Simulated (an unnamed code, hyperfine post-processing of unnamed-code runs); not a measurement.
# 7Li NMR of paramagnetic Li2MnP2O7, part 2 of 2

Aim: the shifts that the unpaired electrons of Mn give to the NMR lines of 7Li, 31P and 17O in Li2MnP2O7 at 340 K.

DFT, PBEsol+U, plane-wave PAW, default files, collinear spin, scalar-relativistic.

So far. Step 2 (Saturated spin state): Spin density in the ac plane at fractional y = 0.085, with atoms of P and O within 0.2 Å of it.

## Step 3: Spin flips

Above the ordering point the moments are not free: their couplings set the Weiss constant, which scales every shift. Reversing one ion measures these couplings, and shows at once how much of each shift that ion sends.

Input file input.yaml:

```yaml
crystal:
  lattice:
    - [5.1260797624, 0.0, 0.0]
    - [2.5595811905, 4.4774162464, 0.0]
    - [0.0082781561, 2.6459105752, 13.0788870924]
  atoms:
    - { symbol: Mn, position: [0.0, 0.5, 0.0], spin: -4.3 }
    - { symbol: Mn, position: [0.5, 0.5, 0.5], spin: 4.3 }
    - { symbol: P, position: [0.2934483068, 0.9153010952, 0.8713557221] }
    - { symbol: P, position: [0.2084556362, 0.0846490986, 0.6287339566] }
    - { symbol: P, position: [0.7915443638, 0.9153509014, 0.3712660434] }
    - { symbol: P, position: [0.7065516932, 0.0846989048, 0.1286442779] }
    - { symbol: O, position: [0.905690868, 0.1190535284, 0.5951562812] }
    - { symbol: O, position: [0.0252017359, 0.8805928531, 0.9050992203] }
    - { symbol: O, position: [0.9747982641, 0.1194071469, 0.0949007797] }
    - { symbol: O, position: [0.094309132, 0.8809464716, 0.4048437188] }
    - { symbol: O, position: [0.211594782, 0.3832083912, 0.5987706242] }
    - { symbol: O, position: [0.594916506, 0.6169528125, 0.901084547] }
    - { symbol: O, position: [0.405083494, 0.3830471875, 0.098915453] }
    - { symbol: O, position: [0.788405218, 0.6167916088, 0.4012293758] }
    - { symbol: O, position: [0.7050929586, 0.8170531232, 0.0943687442] }
    - { symbol: O, position: [0.5225808077, 0.1829735948, 0.4055088804] }
    - { symbol: O, position: [0.4774191923, 0.8170264052, 0.5944911196] }
    - { symbol: O, position: [0.2949070414, 0.1829468768, 0.9056312558] }
    - { symbol: O, position: [0.2460044693, 1.0003488723, 0.7500506299] }
    - { symbol: O, position: [0.7539955307, -0.0003488723, 0.2499493701] }
    - { symbol: Li, position: [0.3633145268, 0.7679303359, 0.1031459879] }
    - { symbol: Li, position: [0.1316017985, 0.2323794247, 0.3968268967] }
    - { symbol: Li, position: [0.8683982015, 0.7676205753, 0.6031731033] }
    - { symbol: Li, position: [0.6366854732, 0.2320696641, 0.8968540121] }
magnetization:
  spin_polarized: true
kpoints:
  mp_grid: { grid: [5, 5, 2] }
scf:
  lower_state_search: "off"
  occupations: { method: fermi_dirac, width: 0.02 }
hamiltonian:
  xc: pbesol
  hubbard: [{ species: Mn, l: d, u_eff: 3.9 }]
output:
  efg:
    contact_densities: true
    quadrupole_moments_barn: { Mn: 0.33, O: -0.02558, Li: -0.0401 }
  forces: false
```

Launch:

```bash
$ dft run input.yaml --threads 8 --pin off --max-ram 16384MiB --backend cpu --events-out ev --progress --plain --runs-dir out
```

The log of the run:

```text
[a pick of lines, long numbers rounded; other set-up, energy and force rows are left out]
[...]
atom   1  Mn V_zz =    +0.565358   η = 0.8650   by run symmetry: allowed   C_q = +4.5112 MHz
[...]
atom   2  Mn V_zz =    -0.533852   η = 0.9918   by run symmetry: allowed   C_q = -4.2598 MHz
[...]
atom   3  P  V_zz =    +5.553159   η = 0.0128   by run symmetry: allowed
[...]
atom   4  P  V_zz =    +5.550675   η = 0.0134   by run symmetry: allowed
[...]
atom   5  P  V_zz =    +5.550675   η = 0.0134   by run symmetry: allowed
[...]
atom   6  P  V_zz =    +5.553159   η = 0.0128   by run symmetry: allowed
[...]
atom   7  O  V_zz =    +8.851023   η = 0.2958   by run symmetry: allowed   C_q = -5.4745 MHz
[...]
atom   8  O  V_zz =    +8.852219   η = 0.2985   by run symmetry: allowed   C_q = -5.4753 MHz
[...]
atom   9  O  V_zz =    +8.852219   η = 0.2985   by run symmetry: allowed   C_q = -5.4753 MHz
[...]
atom  14  O  V_zz =    +8.930607   η = 0.2743   by run symmetry: allowed   C_q = -5.5238 MHz
[...]
atom  15  O  V_zz =    +8.970797   η = 0.3097   by run symmetry: allowed   C_q = -5.5486 MHz
[...]
atom  16  O  V_zz =    +8.973480   η = 0.3092   by run symmetry: allowed   C_q = -5.5503 MHz
[...]
atom  17  O  V_zz =    +8.973480   η = 0.3092   by run symmetry: allowed   C_q = -5.5503 MHz
[...]
atom  18  O  V_zz =    +8.970797   η = 0.3097   by run symmetry: allowed   C_q = -5.5486 MHz
[...]
atom  19  O  V_zz =   +15.401136   η = 0.0066   by run symmetry: allowed   C_q = -9.5259 MHz
[...]
atom  20  O  V_zz =   +15.401136   η = 0.0066   by run symmetry: allowed   C_q = -9.5259 MHz
[...]
atom  21  Li V_zz =    +0.345383   η = 0.0409   by run symmetry: allowed   C_q = -0.3349 MHz
[...]
atom  22  Li V_zz =    +0.345437   η = 0.0385   by run symmetry: allowed   C_q = -0.3349 MHz
[...]
atom  23  Li V_zz =    +0.345437   η = 0.0385   by run symmetry: allowed   C_q = -0.3349 MHz
[...]
atom  24  Li V_zz =    +0.345383   η = 0.0409   by run symmetry: allowed   C_q = -0.3349 MHz
[...]
Occupation matrices written to <dir>
```

Elapsed: 28 s, on 8 threads of Arm Neoverse V1, shared host; peak memory 2.5 GiB; 3.5 min of CPU time.

The parallel state has -19377.1552 eV at zero smearing. Each flip reverses one ion with all its periodic images. It gives an energy and, by half the change of the contact field, the share of that set of ions in each shift at 340 K (ppm; atoms of one site can get unlike shares):

```tsv
atom reversed	energy (eV)	change (meV)	Li(1)	Li(2)	P	O(1)	O(2)	O(3)	O(4)
Mn1	-19377.1556	-0.4	56	0.4	393 / 11000	42 / 13700	41 / 13800	39 / 13600	2290
Mn2	-19377.1556	-0.4	0.4	55	392 / 11000	42 / 13700	40 / 13700	39 / 13600	2290
```

In mean-field theory Θ = ΔE (S + 1) / (6 S k_B), as a plain mean over the flips, not weighted by how often each ion occurs: Θ = -1 K. Couplings between an ion and its own images are missing, and in this cell images lie no farther than 1.2 times the shortest distance between magnetic ions, so couplings that may matter are lost and this Θ is not relied on. Θ = 0 is used for the shifts.

## Step 4: Other levels of theory

Spin transfer to the ligands hangs on how far the functional delocalises the open shell, so other levels show how much the fields depend on it.

Contact fields (T) with all moments parallel; times on 8 threads of Arm Neoverse V1, shared host. Each level takes the cutoff that its files ask for.

```tsv
level	moment (μB)	time	Li(1)	Li(2)	P	O(1)	O(2)	O(3)
PBEsol +U Mn 3.9 eV	10.00	42 s	0.0123	0.0121	2.47	2.99	2.99	2.96
r2SCAN	10.00	56 s	0.00806	0.00786	2.96	4.17	4.18	4.16
r2SCAN +U Mn 2 eV	10.00	55 s	0.00511	0.00494	2.61	3.72	3.73	3.71
```

## Step 5: Shifts at temperature

The shift is δ = B · g μB (S + 1) / (3 k_B (T − Θ)) with g = 2; at 340 K and Θ = 0 K one tesla gives 4610 ppm. The anisotropy is a sum over point dipoles on the Mn ions, scaled alike; on atoms bound to Mn, spin in their own p shell adds an anisotropy that this leaves out.

```tsv
site	nucleus	δ_iso (ppm)	reduced anisotropy (ppm)	asymmetry
Li(1)	7Li	57	-745	0.10
Li(2)	7Li	56	-744	0.11
P	31P	11400	-284	0.20
O(1)	17O	13800	3680	0.04
O(2)	17O	13800	3630	0.06
O(3)	17O	13600	3790	0.04
O(4)	17O	4580	749	0.07
```

The reduced anisotropy is δ_zz − δ_iso, with zz the principal value farthest from δ_iso. The Weiss constant adds its own doubt: exchange couplings from semilocal functionals with a U can miss even their sign, and a Θ lower by 100 K would lower every shift by 23 %.

7Li MAS at 7.05 T (116.7 MHz), 20 kHz, 340 K; contact and dipolar shift alone, no orbital or quadrupolar part; lines under 1.5 % of the strongest are left out. NMR lines, with heights relative to the strongest:

```tsv
position (ppm)	label	intensity
-801.3	Li(2) -5	3.4
-800.5	Li(1) -5	3.4
-629.8	Li(2) -4	12
-629.1	Li(1) -4	12
-458.4	Li(2) -3	24
-457.6	Li(1) -3	24
-287.0	Li(2) -2	50
-286.2	Li(1) -2	50
-115.6	Li(2) -1	15
-114.8	Li(1) -1	15
55.9	Li(2) centre	47
56.7	Li(1) centre	47
227.3	Li(2) +1	100
228.1	Li(1) +1	100
398.7	Li(2) +2	60
399.5	Li(1) +2	60
570.2	Li(2) +3	10
570.9	Li(1) +3	10
741.6	Li(2) +4	2.0
742.4	Li(1) +4	2.0
```

31P MAS at 7.05 T (121.6 MHz), 20 kHz, 340 K; contact and dipolar shift alone, no orbital or quadrupolar part; lines under 1.5 % of the strongest are left out. Lines of the NMR spectrum (strongest = 100):

```tsv
position (ppm)	label	intensity
11071.7	P -2	7.1
11236.1	P -1	18
11400.6	P centre	100
11565.0	P +1	29
11729.5	P +2	2.2
```

## Step 6: Results

| Property | Result |
| --- | --- |
| spin of Mn | 2.50 |
| Weiss constant, mean field (rough, not used) | -1 K |
| 7Li contact shift at 340 K, Θ = 0 K | 57, 56 ppm |
| 31P contact shift at 340 K, Θ = 0 K | 11400 ppm |
| 17O contact shift at 340 K, Θ = 0 K | 13800, 13800, 13600, 4580 ppm |

At 340 K the Mn moments shift 7Li on Li(1) by 57 ppm, 7Li on Li(2) by 56 ppm, 31P on P by 11400 ppm, 17O on O(1) by 13800 ppm, 17O on O(2) by 13800 ppm and 17O on O(3) by 13600 ppm, scaled with a pure Curie law. No measured Weiss constant is at hand, and the one from single flips is too rough to scale with, so the shifts are given for a pure Curie law; each 30 K of Θ would move them by about 9 %. Over the levels shown that keep the moment, the field at Li(1) runs from 0.00511 T (r2SCAN +U Mn 2 eV) to 0.0123 T (PBEsol +U Mn 3.9 eV). 1 further run of this session (trial settings, or flips that did not finish) is not shown. All this holds only well above the ordering temperature and the strongest exchange, neither of which is computed. The orbital (chemical) shift and the pseudocontact shift from g anisotropy are not included. For anions bound to the magnetic ion the point-dipole anisotropy lacks the spin in their own p orbitals, and their lines are broad and relax fast. The dipole sum is for a spherical crystallite; bulk susceptibility, which broadens real lines, and quadrupolar couplings are left out.

[Logs are printed without paths, hosts, clocks, repeated set-up lines and the standing remarks that a program may print on its own settings, such as how far it seeks lower states.]

[Hosts, paths, dates, database ids (printed as entryN), source tags and the programs' standing remarks are cut or masked in the printed files.]
